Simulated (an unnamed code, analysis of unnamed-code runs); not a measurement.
# O_Si (A centre) (−1) in a 64-atom cell of Si (Fd-3m)

Aim: the structure, spin and electronic states of O_Si (A centre) in Si (Fd-3m) with charge −1. The model is a cell of 64 host atoms with 1 Si taken out and 1 O put in.

Main program and level: unnamed code; plane-wave PAW DFT, PBE; relaxation and single points of a defect supercell at fixed charge in a uniform background.

## (1) Set-up

The cell holds 64 atoms: 63 Si and 1 O. Cell: a = 10.940 Å, b = 10.940 Å, c = 10.940 Å, α = 90.0°, β = 90.0°, γ = 90.0°. It derives from Si (space group Fd-3m). Nearest the centre at fractional (0.500, 0.500, 0.500): O57 at 0.00 Å, Si16 at 2.37 Å, Si38 at 2.37 Å, Si23 at 2.37 Å, Si61 at 2.37 Å, Si28 at 3.87 Å, Si19 at 3.87 Å, Si12 at 3.87 Å. The cell carries charge −1.

As a file:

```xyz
64
Lattice="10.9396 0.0000 0.0000 0.0000 10.9396 0.0000 0.0000 0.0000 10.9396" Properties=species:S:1:pos:R:3 pbc="T T T"
Si    0.0000    0.0000    0.0000
Si    0.0000    2.7349    2.7349
Si    2.7349    0.0000    2.7349
Si    2.7349    2.7349    0.0000
Si    1.3675    1.3675    1.3675
Si    1.3675    4.1024    4.1024
Si    4.1024    1.3675    4.1024
Si    4.1024    4.1024    1.3675
Si    0.0000    0.0000    5.4698
Si    0.0000    2.7349    8.2047
Si    2.7349    0.0000    8.2047
Si    2.7349    2.7349    5.4698
Si    1.3675    1.3675    6.8373
Si    1.3675    4.1024    9.5722
Si    4.1024    1.3675    9.5722
Si    4.1024    4.1024    6.8373
Si    0.0000    5.4698    0.0000
Si    0.0000    8.2047    2.7349
Si    2.7349    5.4698    2.7349
Si    2.7349    8.2047    0.0000
Si    1.3675    6.8373    1.3675
Si    1.3675    9.5722    4.1024
Si    4.1024    6.8373    4.1024
Si    4.1024    9.5722    1.3675
Si    0.0000    5.4698    5.4698
Si    0.0000    8.2047    8.2047
Si    2.7349    5.4698    8.2047
Si    2.7349    8.2047    5.4698
Si    1.3675    6.8373    6.8373
Si    1.3675    9.5722    9.5722
Si    4.1024    6.8373    9.5722
Si    4.1024    9.5722    6.8373
Si    5.4698    0.0000    0.0000
Si    5.4698    2.7349    2.7349
Si    8.2047    0.0000    2.7349
Si    8.2047    2.7349    0.0000
Si    6.8373    1.3675    1.3675
Si    6.8373    4.1024    4.1024
Si    9.5722    1.3675    4.1024
Si    9.5722    4.1024    1.3675
Si    5.4698    0.0000    5.4698
Si    5.4698    2.7349    8.2047
Si    8.2047    0.0000    8.2047
Si    8.2047    2.7349    5.4698
Si    6.8373    1.3675    6.8373
Si    6.8373    4.1024    9.5722
Si    9.5722    1.3675    9.5722
Si    9.5722    4.1024    6.8373
Si    5.4698    5.4698    0.0000
Si    5.4698    8.2047    2.7349
Si    8.2047    5.4698    2.7349
Si    8.2047    8.2047    0.0000
Si    6.8373    6.8373    1.3675
Si    6.8373    9.5722    4.1024
Si    9.5722    6.8373    4.1024
Si    9.5722    9.5722    1.3675
O     5.4698    5.4698    5.4698
Si    5.4698    8.2047    8.2047
Si    8.2047    5.4698    8.2047
Si    8.2047    8.2047    5.4698
Si    6.8373    6.8373    6.8373
Si    6.8373    9.5722    9.5722
Si    9.5722    6.8373    9.5722
Si    9.5722    9.5722    6.8373
```

The host's dielectric constants go in as inputs: 12.98 for the electrons alone, 12.98 with the ions, from a response run on this crystal (DFPT, PBE) at that run's own cell.

The cell's shortest repeat is 10.9 Å.

The total moment is held at 1 μB.

## (2) Relaxing the atoms, PBE

Each atom starts 0.3 Å or so off its site in a random direction: a symmetric start keeps its symmetry, and would miss off-centre moves and Jahn–Teller distortions. Forces are taken at the zone centre alone. The cell holds 1 electron more than the neutral one, with a uniform background that keeps it neutral on the whole. The electron count is odd, so at least one spin is unpaired; this run locks the moment at 1 μB.

The input, qm1_M1.relax_smeared/input.yaml:

```yaml
crystal:
  lattice:
    - [5.46982097, 0.0, 0.0]
    - [0.0, 5.46982097, 0.0]
    - [0.0, 0.0, 5.46982097]
  atoms:
    - { symbol: Si, position: [0.0, 0.0, 0.0] }
    - { symbol: Si, position: [0.0, 0.5, 0.5] }
    - { symbol: Si, position: [0.5, 0.0, 0.5] }
    - { symbol: Si, position: [0.5, 0.5, 0.0] }
    - { symbol: Si, position: [0.25, 0.25, 0.25] }
    - { symbol: Si, position: [0.25, 0.75, 0.75] }
    - { symbol: Si, position: [0.75, 0.25, 0.75] }
    - { symbol: Si, position: [0.75, 0.75, 0.25] }
  supercell: [2, 2, 2]
  defects: [{ substitution: { at: 56, symbol: O } }]
total_charge: -1
basis:
  ecutwfc: 420
  xc_grid: 2
hamiltonian:
  xc: pbe
kpoints:
  mp_grid: { grid: [1, 1, 1] }
magnetization:
  spin_polarized: true
  initial_magnetization: 1
  spin_locking: { lock_magnetization: hard }
scf:
  occupations: { method: fermi_dirac, width: 0.01 }
  max_iter: 80
output:
  forces: true
  charged_corrections: { epsilon: 12.98, static_epsilon: 12.98 }
relax:
  f_tol: 0.01
  max_steps: 80
  random_displacement: { amplitude: 0.3, seed: 3809 }
checkpoint:
  write: "../qm1_M1.relax_smeared.run"
  compress: false
  write_wavefunctions: true
  write_every: 100000
```

Started as:

```
dft run input.yaml --threads 4 --pin off --max-ram 8478MiB --backend cpu --events-out ev --progress --plain --runs-dir out
```

Numbers of over 12 decimals in the logs are rounded to 6 here.

What it wrote:

```text
[... repeated set-up lines and file paths are left out, and long positions are rounded to six places ...]
Engine: dft, aarch64-unknown-linux-gnu
Pseudopotentials: kind: paw
Pseudopotential: Si, paw, valence charge 4, recommended cutoff 420 eV (normal), Si.paw
Pseudopotential: O, paw, valence charge 6, recommended cutoff 420 eV (normal), O.paw
Functional definition: PBE
  parameter kappa = 0.804
  parameter beta = 0.066725
  exchange = pbe_x(kappa = kappa, mu = beta*pi^2/3)
  correlation = pbe_c(beta = beta)
Crystal: 64 atoms, lattice volume = 1309.210 Å³
Basis set: ecut = 420 eV, 25677 PW (Γ), exchange–correlation on 150×150×150 points (8 copies of the dense FFT grid, shifted against one another)
Bands: 194, of which v1, the nominal top of the filled ones, is band 130 counted from 1 (129 counted from 0)
Symmetry: 1 space group operations
k-points: 1
Non-local potential: Si, projectors of the file, l = 0: 2, l = 1: 2, l = 2: 2
Non-local potential: O, projectors of the file, l = 0: 2, l = 1: 2, l = 2: 1
PAW form: soft (Blöchl's): semilocal exchange-correlation on the pseudo side does not see the compensation charge
PAW one-centre angular grid: Si, 110 points (default); XC on 64 Gauss nodes
PAW one-centre angular grid: O, 110 points (default); XC on 64 Gauss nodes
Initial density: superposition of atomic densities (chi_scale 0.1, normalization cell, long waves kept (reshape's long-wave potential 0.65 eV rms))
Starting moments: Σ|m| = 1 μB on 64 of 64 sites
Initial wavefunctions: pseudopotential atomic-orbital guess
Functional: x = pbe(κ = 0.804, μ = 0.219515), c = pbe(β = 0.066725)
SCF iter   1: F=—  HF=-40602.097100 eV  |F-HF|=—  |Δ(HF+E_count)|=         —  Δρ=4.82e-2 (↑4.82e-2 ↓4.80e-2)  dr2=3.76e2  dr2_m=2.79e-3  M=1.000 μB ∫|m|=1.000 μB  β_m=0.30  ethr=3.10e-3  ⟨swp⟩=6.0  Hψ=1824  notcnv=0  defer=72
preconditioner: auto → Resta (q_TF=auto, 2.083 Å⁻¹)  ε∞=5.5  [insulator: Δε(μ)=0.030 eV  Ē_g=7.786 eV  σ=0.010 eV  W_gap=0.63  n_scr=202 (ndim 8)  ℏωp=16.5 eV  f_vac=0.000  D(μ)=55.53/eV (n_scr^D=460)  ε∞_Penn≈5.5]
spin=Collinear: Resta preconditioning applied to the charge; magnetization (m = ρ↑ − ρ↓) channel mixes plain (no charge-response kernel on spin).
SCF iter   2: F=—  HF=-40579.772790 eV  |F-HF|=—  |Δ(HF+E_count)|=    2.23e1  Δρ=2.94e-2 (↑2.92e-2 ↓2.94e-2)  dr2=4.67e1  dr2_m=3.65e-3  M=1.000 μB ∫|m|=1.011 μB  β_m=0.28  ethr=3.10e-3  ⟨swp⟩=8.0  Hψ=1635  notcnv=0  defer=103
SCF iter   3: F=—  HF=-40572.543555 eV  |F-HF|=—  |Δ(HF+E_count)|=    7.23e0  Δρ=1.62e-2 (↑1.61e-2 ↓1.62e-2)  dr2=1.40e1  dr2_m=2.51e-3  M=1.000 μB ∫|m|=1.009 μB  β_m=0.59  ethr=3.10e-3  ⟨swp⟩=5.0  Hψ=927  notcnv=0  defer=103
SCF iter   4: F=—  HF=-40571.227887 eV  |F-HF|=—  |Δ(HF+E_count)|=    1.32e0  Δρ=1.51e-2 (↑1.51e-2 ↓1.51e-2)  dr2=2.20e1  dr2_m=3.11e-3  M=1.000 μB ∫|m|=1.095 μB  β_m=0.63  ethr=3.10e-3  ⟨swp⟩=6.0  Hψ=889  notcnv=0  defer=105
SCF iter   5: F=—  HF=-40569.557968 eV  |F-HF|=—  |Δ(HF+E_count)|=    1.67e0  Δρ=3.76e-3 (↑3.69e-3 ↓3.76e-3)  dr2=1.71e0  dr2_m=6.34e-4  M=1.000 μB ∫|m|=1.147 μB  β_m=0.53  ethr=3.10e-3  ⟨swp⟩=5.5  Hψ=774  notcnv=0  defer=104
SCF iter   6: F=—  HF=-40569.359211 eV  |F-HF|=—  |Δ(HF+E_count)|=   1.99e-1  Δρ=1.16e-3 (↑1.16e-3 ↓1.11e-3)  dr2=1.36e-1  dr2_m=3.07e-4  M=1.000 μB ∫|m|=1.163 μB  β_m=0.71  ethr=6.62e-4  ⟨swp⟩=7.0  Hψ=977  notcnv=0  defer=104
SCF iter   7: F=—  HF=-40569.366432 eV  |F-HF|=—  |Δ(HF+E_count)|=   7.22e-3  Δρ=8.43e-4 (↑8.10e-4 ↓8.43e-4)  dr2=8.72e-2  dr2_m=1.21e-4  M=1.000 μB ∫|m|=1.173 μB  β_m=0.74  ethr=5.24e-5  ⟨swp⟩=5.0  Hψ=600  notcnv=0  defer=106
SCF iter   8: F=—  HF=-40569.363416 eV  |F-HF|=—  |Δ(HF+E_count)|=   3.02e-3  Δρ=3.64e-4 (↑3.64e-4 ↓3.62e-4)  dr2=1.68e-2  dr2_m=4.34e-5  M=1.000 μB ∫|m|=1.184 μB  β_m=0.73  ethr=3.37e-5  ⟨swp⟩=3.5  Hψ=516  notcnv=0  defer=103
SCF iter   9: F=—  HF=-40569.362888 eV  |F-HF|=—  |Δ(HF+E_count)|=   5.28e-4  Δρ=2.03e-4 (↑2.03e-4 ↓1.83e-4)  dr2=3.85e-3  dr2_m=1.50e-5  M=1.000 μB ∫|m|=1.186 μB  β_m=0.74  ethr=6.50e-6  ⟨swp⟩=5.0  Hψ=425  notcnv=0  defer=105
SCF iter  10: F=—  HF=-40569.362721 eV  |F-HF|=—  |Δ(HF+E_count)|=   1.66e-4  Δρ=6.12e-5 (↑6.12e-5 ↓4.60e-5)  dr2=3.19e-4  dr2_m=5.69e-6  M=1.000 μB ∫|m|=1.186 μB  β_m=0.82  ethr=1.49e-6  ⟨swp⟩=3.0  Hψ=557  notcnv=0  defer=103
SCF iter  11: F=—  HF=-40569.362081 eV  |F-HF|=—  |Δ(HF+E_count)|=   6.40e-4  Δρ=2.04e-5 (↑2.04e-5 ↓1.60e-5)  dr2=4.73e-5  dr2_m=1.19e-6  M=1.000 μB ∫|m|=1.186 μB  β_m=0.78  ethr=1.23e-7  ⟨swp⟩=3.0  Hψ=656  notcnv=0  defer=103
SCF iter  12: F=—  HF=-40569.362084 eV  |F-HF|=—  |Δ(HF+E_count)|=   3.19e-6  Δρ=1.17e-5 (↑1.17e-5 ↓1.14e-5)  dr2=1.46e-5  dr2_m=5.84e-7  M=1.000 μB ∫|m|=1.185 μB  β_m=0.78  ethr=1.83e-8  ⟨swp⟩=2.5  Hψ=548  notcnv=0  defer=103
SCF iter  13: F=—  HF=-40569.362086 eV  |F-HF|=—  |Δ(HF+E_count)|=   2.00e-6  Δρ=5.38e-6 (↑5.38e-6 ↓5.10e-6)  dr2=2.11e-6  dr2_m=1.72e-7  M=1.000 μB ∫|m|=1.185 μB  β_m=0.84  ethr=9.65e-10  ⟨swp⟩=4.5  Hψ=1156  notcnv=0
SCF iter  14: F=—  HF=-40569.362087 eV  |F-HF|=—  |Δ(HF+E_count)|=   1.05e-6  Δρ=2.44e-6 (↑2.44e-6 ↓2.22e-6)  dr2=9.67e-7  dr2_m=3.05e-8  M=1.000 μB ∫|m|=1.185 μB  β_m=0.77  ethr=8.15e-10  ⟨swp⟩=5.5  Hψ=1014  notcnv=0
SCF iter  15: F=—  HF=-40569.362088 eV  |F-HF|=—  |Δ(HF+E_count)|=   9.73e-8  Δρ=1.36e-6 (↑1.36e-6 ↓1.01e-6)  dr2=1.00e-7  dr2_m=1.15e-8  M=1.000 μB ∫|m|=1.185 μB  β_m=0.83  ethr=3.73e-10  ⟨swp⟩=4.5  Hψ=842  notcnv=0
SCF iter  16: F=-40569.362088 eV  HF=-40569.362088 eV  |F-HF|=5.49e-9  |Δ(HF+E_count)|=   7.09e-8  Δρ=6.11e-7 (↑5.23e-7 ↓6.11e-7)  dr2=2.10e-8  dr2_m=2.95e-9  M=1.000 μB ∫|m|=1.185 μB  ethr=3.87e-11  ⟨swp⟩=4.0  Hψ=743  notcnv=0
SCF 1 converged in 16 iterations: F = -40569.362088 eV  dr2 = 2.10e-8
  greatest PAW one-centre occupation: 0.883 electrons in one spin orbital (limit 2), on the O atom at site 56 (counted from 0), in its partial waves of l = 0
relax step   1: F+E_penalty+E_count = -40569.36208759 eV  Δ(F+E_penalty+E_count) = +0.000e0 eV  max|allowed force component| = 8.455e0 eV/Å  Δτ_max = 0.0000 Å  (16 SCF iters, dr2 threshold 2.50e-6 eV, accepted)
[... the SCF cycles and remarks between the steps are left out from here to the last step ...]
relax step   2: F+E_penalty+E_count = -40595.51804341 eV  Δ(F+E_penalty+E_count) = -2.616e1 eV  max|allowed force component| = 3.313e0 eV/Å  Δτ_max = 0.1947 Å  (8 SCF iters, dr2 threshold 1.00e-4 eV, accepted)
relax step   3: F+E_penalty+E_count = -40606.59207687 eV  Δ(F+E_penalty+E_count) = -1.107e1 eV  max|allowed force component| = 1.015e0 eV/Å  Δτ_max = 0.1978 Å  (9 SCF iters, dr2 threshold 1.00e-4 eV, accepted)
[...]
relax step  12: F+E_penalty+E_count = -40609.48410128 eV  Δ(F+E_penalty+E_count) = -3.201e-2 eV  max|allowed force component| = 6.196e-2 eV/Å  Δτ_max = 0.1440 Å  (9 SCF iters, dr2 threshold 3.38e-6 eV, accepted)
relax step  13: F+E_penalty+E_count = -40609.48749006 eV  Δ(F+E_penalty+E_count) = -3.389e-3 eV  max|allowed force component| = 2.643e-2 eV/Å  Δτ_max = 0.0163 Å  (8 SCF iters, dr2 threshold 3.27e-7 eV, accepted)
relax step  14: F+E_penalty+E_count = -40609.48774145 eV  Δ(F+E_penalty+E_count) = -2.514e-4 eV  max|allowed force component| = 1.571e-2 eV/Å  Δτ_max = 0.0145 Å  (7 SCF iters, accepted)
SCF iter   1: F=—  HF=-40609.488523 eV  |F-HF|=—  |Δ(HF+E_count)|=         —  Δρ=6.68e-5 (↑6.68e-5 ↓6.63e-5)  dr2=2.20e-4  dr2_m=9.45e-7  M=1.000 μB ∫|m|=1.272 μB  β_m=0.30  ethr=1.80e-6  ⟨swp⟩=4.0  Hψ=923  notcnv=0  defer=101
SCF iter   2: F=—  HF=-40609.488506 eV  |F-HF|=—  |Δ(HF+E_count)|=   1.65e-5  Δρ=4.59e-5 (↑4.59e-5 ↓4.56e-5)  dr2=8.48e-5  dr2_m=4.86e-7  M=1.000 μB ∫|m|=1.272 μB  β_m=0.56  ethr=8.48e-8  ⟨swp⟩=2.0  Hψ=452  notcnv=0  defer=101
SCF iter   3: F=—  HF=-40609.487871 eV  |F-HF|=—  |Δ(HF+E_count)|=   6.35e-4  Δρ=1.48e-5 (↑1.48e-5 ↓1.46e-5)  dr2=7.71e-6  dr2_m=5.73e-8  M=1.000 μB ∫|m|=1.272 μB  β_m=0.57  ethr=3.28e-8  ⟨swp⟩=2.0  Hψ=546  notcnv=0  defer=101
SCF iter   4: F=—  HF=-40609.487871 eV  |F-HF|=—  |Δ(HF+E_count)|=   3.09e-7  Δρ=4.16e-6 (↑4.16e-6 ↓3.99e-6)  dr2=8.34e-7  dr2_m=1.20e-8  M=1.000 μB ∫|m|=1.272 μB  β_m=0.61  ethr=2.98e-9  ⟨swp⟩=2.0  Hψ=546  notcnv=0  defer=101
iter 5 did not close the SCF: its close was put off for a magnetic moment that had not settled (scf_convergence_deferred on its scf_iter line)
SCF iter   5: F=-40609.487871 eV  HF=-40609.487871 eV  |F-HF|=1.25e-8  |Δ(HF+E_count)|=   5.91e-8  Δρ=1.29e-6 (↑1.29e-6 ↓1.21e-6)  dr2=7.54e-8  dr2_m=2.68e-9  M=1.000 μB ∫|m|=1.272 μB  β_m=0.67  ethr=3.86e-11  ⟨swp⟩=3.0  Hψ=1344  notcnv=0
iter 6 did not close the SCF: its close was put off for a magnetic moment that had not settled (scf_convergence_deferred on its scf_iter line)
SCF iter   6: F=-40609.487871 eV  HF=-40609.487871 eV  |F-HF|=6.44e-9  |Δ(HF+E_count)|=   3.01e-8  Δρ=5.12e-7 (↑5.12e-7 ↓3.92e-7)  dr2=9.58e-9  dr2_m=7.33e-10  M=1.000 μB ∫|m|=1.272 μB  β_m=0.84  ethr=2.91e-11  ⟨swp⟩=2.0  Hψ=1050  notcnv=0
SCF iter   7: F=-40609.487871 eV  HF=-40609.487871 eV  |F-HF|=3.57e-10  |Δ(HF+E_count)|=   9.51e-9  Δρ=1.33e-7 (↑1.33e-7 ↓1.22e-7)  dr2=1.07e-9  dr2_m=7.41e-11  M=1.000 μB ∫|m|=1.272 μB  ethr=3.70e-12  ⟨swp⟩=1.0  Hψ=944  notcnv=0
SCF 15 converged in 7 iterations: F = -40609.487871 eV  dr2 = 1.07e-9
relax step  15: F+E_penalty+E_count = -40609.48787097 eV  Δ(F+E_penalty+E_count) = -1.295e-4 eV  max|allowed force component| = 2.527e-3 eV/Å  Δτ_max = 0.0039 Å  (7 SCF iters, accepted)
NSCF: frozen V_eff on 1 k-points
the band table was solved once a step of the walk had ended and its energy, with any forces and stress, was formed, with the checks that follow a solve (2145 applications of the Hamiltonian). They found nothing against the state; [...]
SCF converged after 7 iterations
Stability checked in part: among states of this total moment the steps that led to this state did not find it unstable. No probe was made; neither looks for a lower state of another moment (fixed_total_moment; see scf.lower_state_search)
Magnetization: 1.0000 μB (130.0000 up, 129.0000 down)
Absolute magnetization: 1.2779 μB (∫|ρ↑−ρ↓|, with the PAW one-centre terms)
Spin contamination: 0.0114 ħ² per cell (⟨S²⟩ above its minimum at these occupations)
Per-site moments (μB) at R_I (Å): [(6.169477972582043e-5, 0.976739), (0.00123778, 0.975608), (0.00325034, 0.974276), [... 61 left out ...]
Free energy (F): -40609.487871 eV
Harris-Foulkes:  -40609.487871 eV  (|F-HF|=3.57e-10)
Internal energy: -40609.487850 eV  (E = F + TS)
E sigma→0 (E₀):  -40609.487860 eV
Entropy (-TS):   -0.000021 eV (-0.000 meV/atom)
Fermi energy:    6.576298 (↑ 6.578101, ↓ 6.301913) eV
--- Per-component energies (eV) ---
  E_band       = 224.852963
  E_kinetic    = 2725.466786
  E_local      = -2424.256147  (includes V_loc(G=0)·N_el)
  E_nonlocal   = 1675.922582
  E_hartree    = 739.945223
  E_xc         = -3549.835751
  E_vxc        = -3038.277823  (∫ρ·V_xc dr)
  E_paw        = -32465.311840  (= ΣΔE_a)
  E_vpaw       = -193.895809  (= ΣTr[D̂ρ^β])
  E_aug_tail   = 0.002846  (compensation charges beyond the density's cutoff)
  E_ewald      = -7311.421548
  E_smearing   = -0.000021  (= −TS)
  E_closure    = -0.000000  (closes the sum)
  E_deformation_potential = -12.184791  (in the stress; not in F)
  Σ components = -40609.487871   (vs F -40609.487871, Δ=0.00e0)
--- Forces (eV/Å), atoms counted from 1 ---
  atom   1  Si     0.00058930     0.00048003    -0.00057769
  atom   2  Si     0.00103288     0.00032293     0.00074713
  [... 9 atoms left out ...]
  atom  12  Si    -0.00103353    -0.00127228    -0.00049476
  [... 3 atoms left out ...]
  atom  16  Si     0.00037222     0.00089629    -0.00041441
  [... 2 atoms left out ...]
  atom  19  Si     0.00016307    -0.00134030     0.00038277
  [... 3 atoms left out ...]
  atom  23  Si    -0.00059991    -0.00207626    -0.00063596
  [... 4 atoms left out ...]
  atom  28  Si    -0.00094114     0.00069930    -0.00009158
  [... 9 atoms left out ...]
  atom  38  Si    -0.00228503     0.00110302     0.00252730
  [... 3 atoms left out ...]
  atom  42  Si     0.00061468    -0.00102558     0.00116400
  [... 1 atom left out ...]
  atom  44  Si     0.00071704    -0.00093324    -0.00088809
  [... 12 atoms left out ...]
  atom  57  O     -0.00087943     0.00075048    -0.00094003
  [... 3 atoms left out ...]
  atom  61  Si    -0.00177594    -0.00215843    -0.00221650
  [... 3 atoms left out ...]
  max |Σ_I F_I| component: 1.29e-5 eV/Å
--- Charged-cell corrections in eV (Makov–Payne, q = -1.000 e, ε = 12.980) ---
  F (periodic)     = -40609.487871  (uncorrected; the corrections below are reported, never added to it)
  E_corr1          = +0.143863  (monopole, q²α_M/2εL)
  F Makov-Payne    = -40609.344008  (F + E_corr1; no measured alignment; for a localised charge, not one spread in a band: unchecked)
  no potential alignment in this run, which stands beside a crystal: run the host's input off dft write-host-input, and read the two finished runs by dft place-levels (neither reads a slab, a wire or a sheet, whose cell leaves a vacuum)
--- Band table (eV) ---
  k-point 0 ↑: bands = ["-14.1068", "-5.8263", "-4.8698", "-4.8221", [... 186 left out ...] "10.6447", "10.6529", "10.6563", "10.6715"]
  k-point 0 ↓: bands = ["-14.1062", "-5.8151", "-4.8666", "-4.8091", [... 186 left out ...] "10.6569", "10.6644", "10.6653", "10.6783"]
--- Relaxed structure (15 steps of the walk, 14 accepted, 0 SCFs on fresh bases) ---
  F+E_penalty+E_count = -40609.48787097 eV   max|allowed force component| = 2.527e-3 eV/Å
  atoms:
    - { symbol: Si, position: [-0.001573, 0.002315, 0.000454] }
    - { symbol: Si, position: [-0.003001, 0.254273, 0.250233] }
    [... 9 atoms left out ...]
    - { symbol: Si, position: [0.249552, 0.251187, 0.497283] }
    [... 3 atoms left out ...]
    - { symbol: Si, position: [0.392484, 0.369275, 0.606422] }
    [... 2 atoms left out ...]
    - { symbol: Si, position: [0.249435, 0.503329, 0.251448] }
    [... 3 atoms left out ...]
    - { symbol: Si, position: [0.370962, 0.633614, 0.372975] }
    [... 4 atoms left out ...]
    - { symbol: Si, position: [0.248134, 0.754226, 0.498627] }
    [... 9 atoms left out ...]
    - { symbol: Si, position: [0.604466, 0.369231, 0.394436] }
    [... 3 atoms left out ...]
    - { symbol: Si, position: [0.501575, 0.251143, 0.749341] }
    [... 1 atom left out ...]
    - { symbol: Si, position: [0.747354, 0.251126, 0.503598] }
    [... 12 atoms left out ...]
    - { symbol: O, position: [0.498600, 0.412690, 0.500550] }
    [... 3 atoms left out ...]
    - { symbol: Si, position: [0.626168, 0.633788, 0.628177] }
    [... 3 atoms left out ...]
```

Wall time 3.9 min (4 threads of Arm Neoverse V2, shared host); peak memory 1.7 GiB.

Relaxation path:

```
step  energy less that of the first step (eV)  largest force component (eV/Å)
   1                                   0.0000                          8.4548
   2                                 -26.1560                          3.3134
   3                                 -37.2300                          1.0147
   4                                 -39.2727                          0.5250
   5                                 -39.5167                          0.3992
   6                                 -39.6927                          0.3750
   7                                 -39.6848                          1.3157
   8                                 -39.7763                          0.4413
   9                                 -39.8580                          0.4716
  10                                 -39.9758                          0.6834
  11                                 -40.0900                          0.1993
  12                                 -40.1220                          0.0620
  13                                 -40.1254                          0.0264
  14                                 -40.1257                          0.0157
  15                                 -40.1258                          0.0025
```

Relaxation step 7 was tried and not accepted.

The atoms that moved most (Å, from the sites as typed, ahead of the random displacement, the mean shift of all atoms taken out):

```
atom      dx      dy      dz  length
 O57   0.002  -0.965   0.001   0.965
Si16   0.208  -0.073  -0.208   0.303
Si38  -0.208  -0.073   0.208   0.303
Si27   0.148  -0.023  -0.148   0.211
Si51  -0.148  -0.023   0.148   0.211
Si14   0.059   0.047  -0.060   0.096
Si40  -0.060   0.047   0.059   0.096
Si61   0.030   0.086   0.030   0.096
```

The largest force component ends at 0.0025 eV/Å, within the tolerance of 0.01 eV/Å. The energy fell by 40.13 eV, counted from the randomly displaced start.

Neighbours of O57 at the end:

```
atom  distance (Å)
Si16         1.707
Si38         1.707
Si23         3.121
Si61         3.122
Si44         3.245
Si42         3.245
Si34         3.247
Si12         3.247
```

Among the atoms that came to bonding distance: Si16–O57 1.71 Å (from 2.37); Si38–O57 1.71 Å (from 2.37).

(Part 1 of 2 ends here.)

[Logs are printed without paths, hosts, clocks, repeated set-up lines and the standing remarks that a program may print on its own settings, such as how far it seeks lower states.]

[Hosts, paths, dates, database ids (printed as entryN), source tags and the programs' standing remarks are cut or masked in the printed files.]

[A defect's name tells the site on which it was built; relaxed atoms can leave that site.]

[For some hosts the program warned that the k-mesh of the response run may be too coarse for force constants and the static dielectric constant; such warnings are not shown here.]
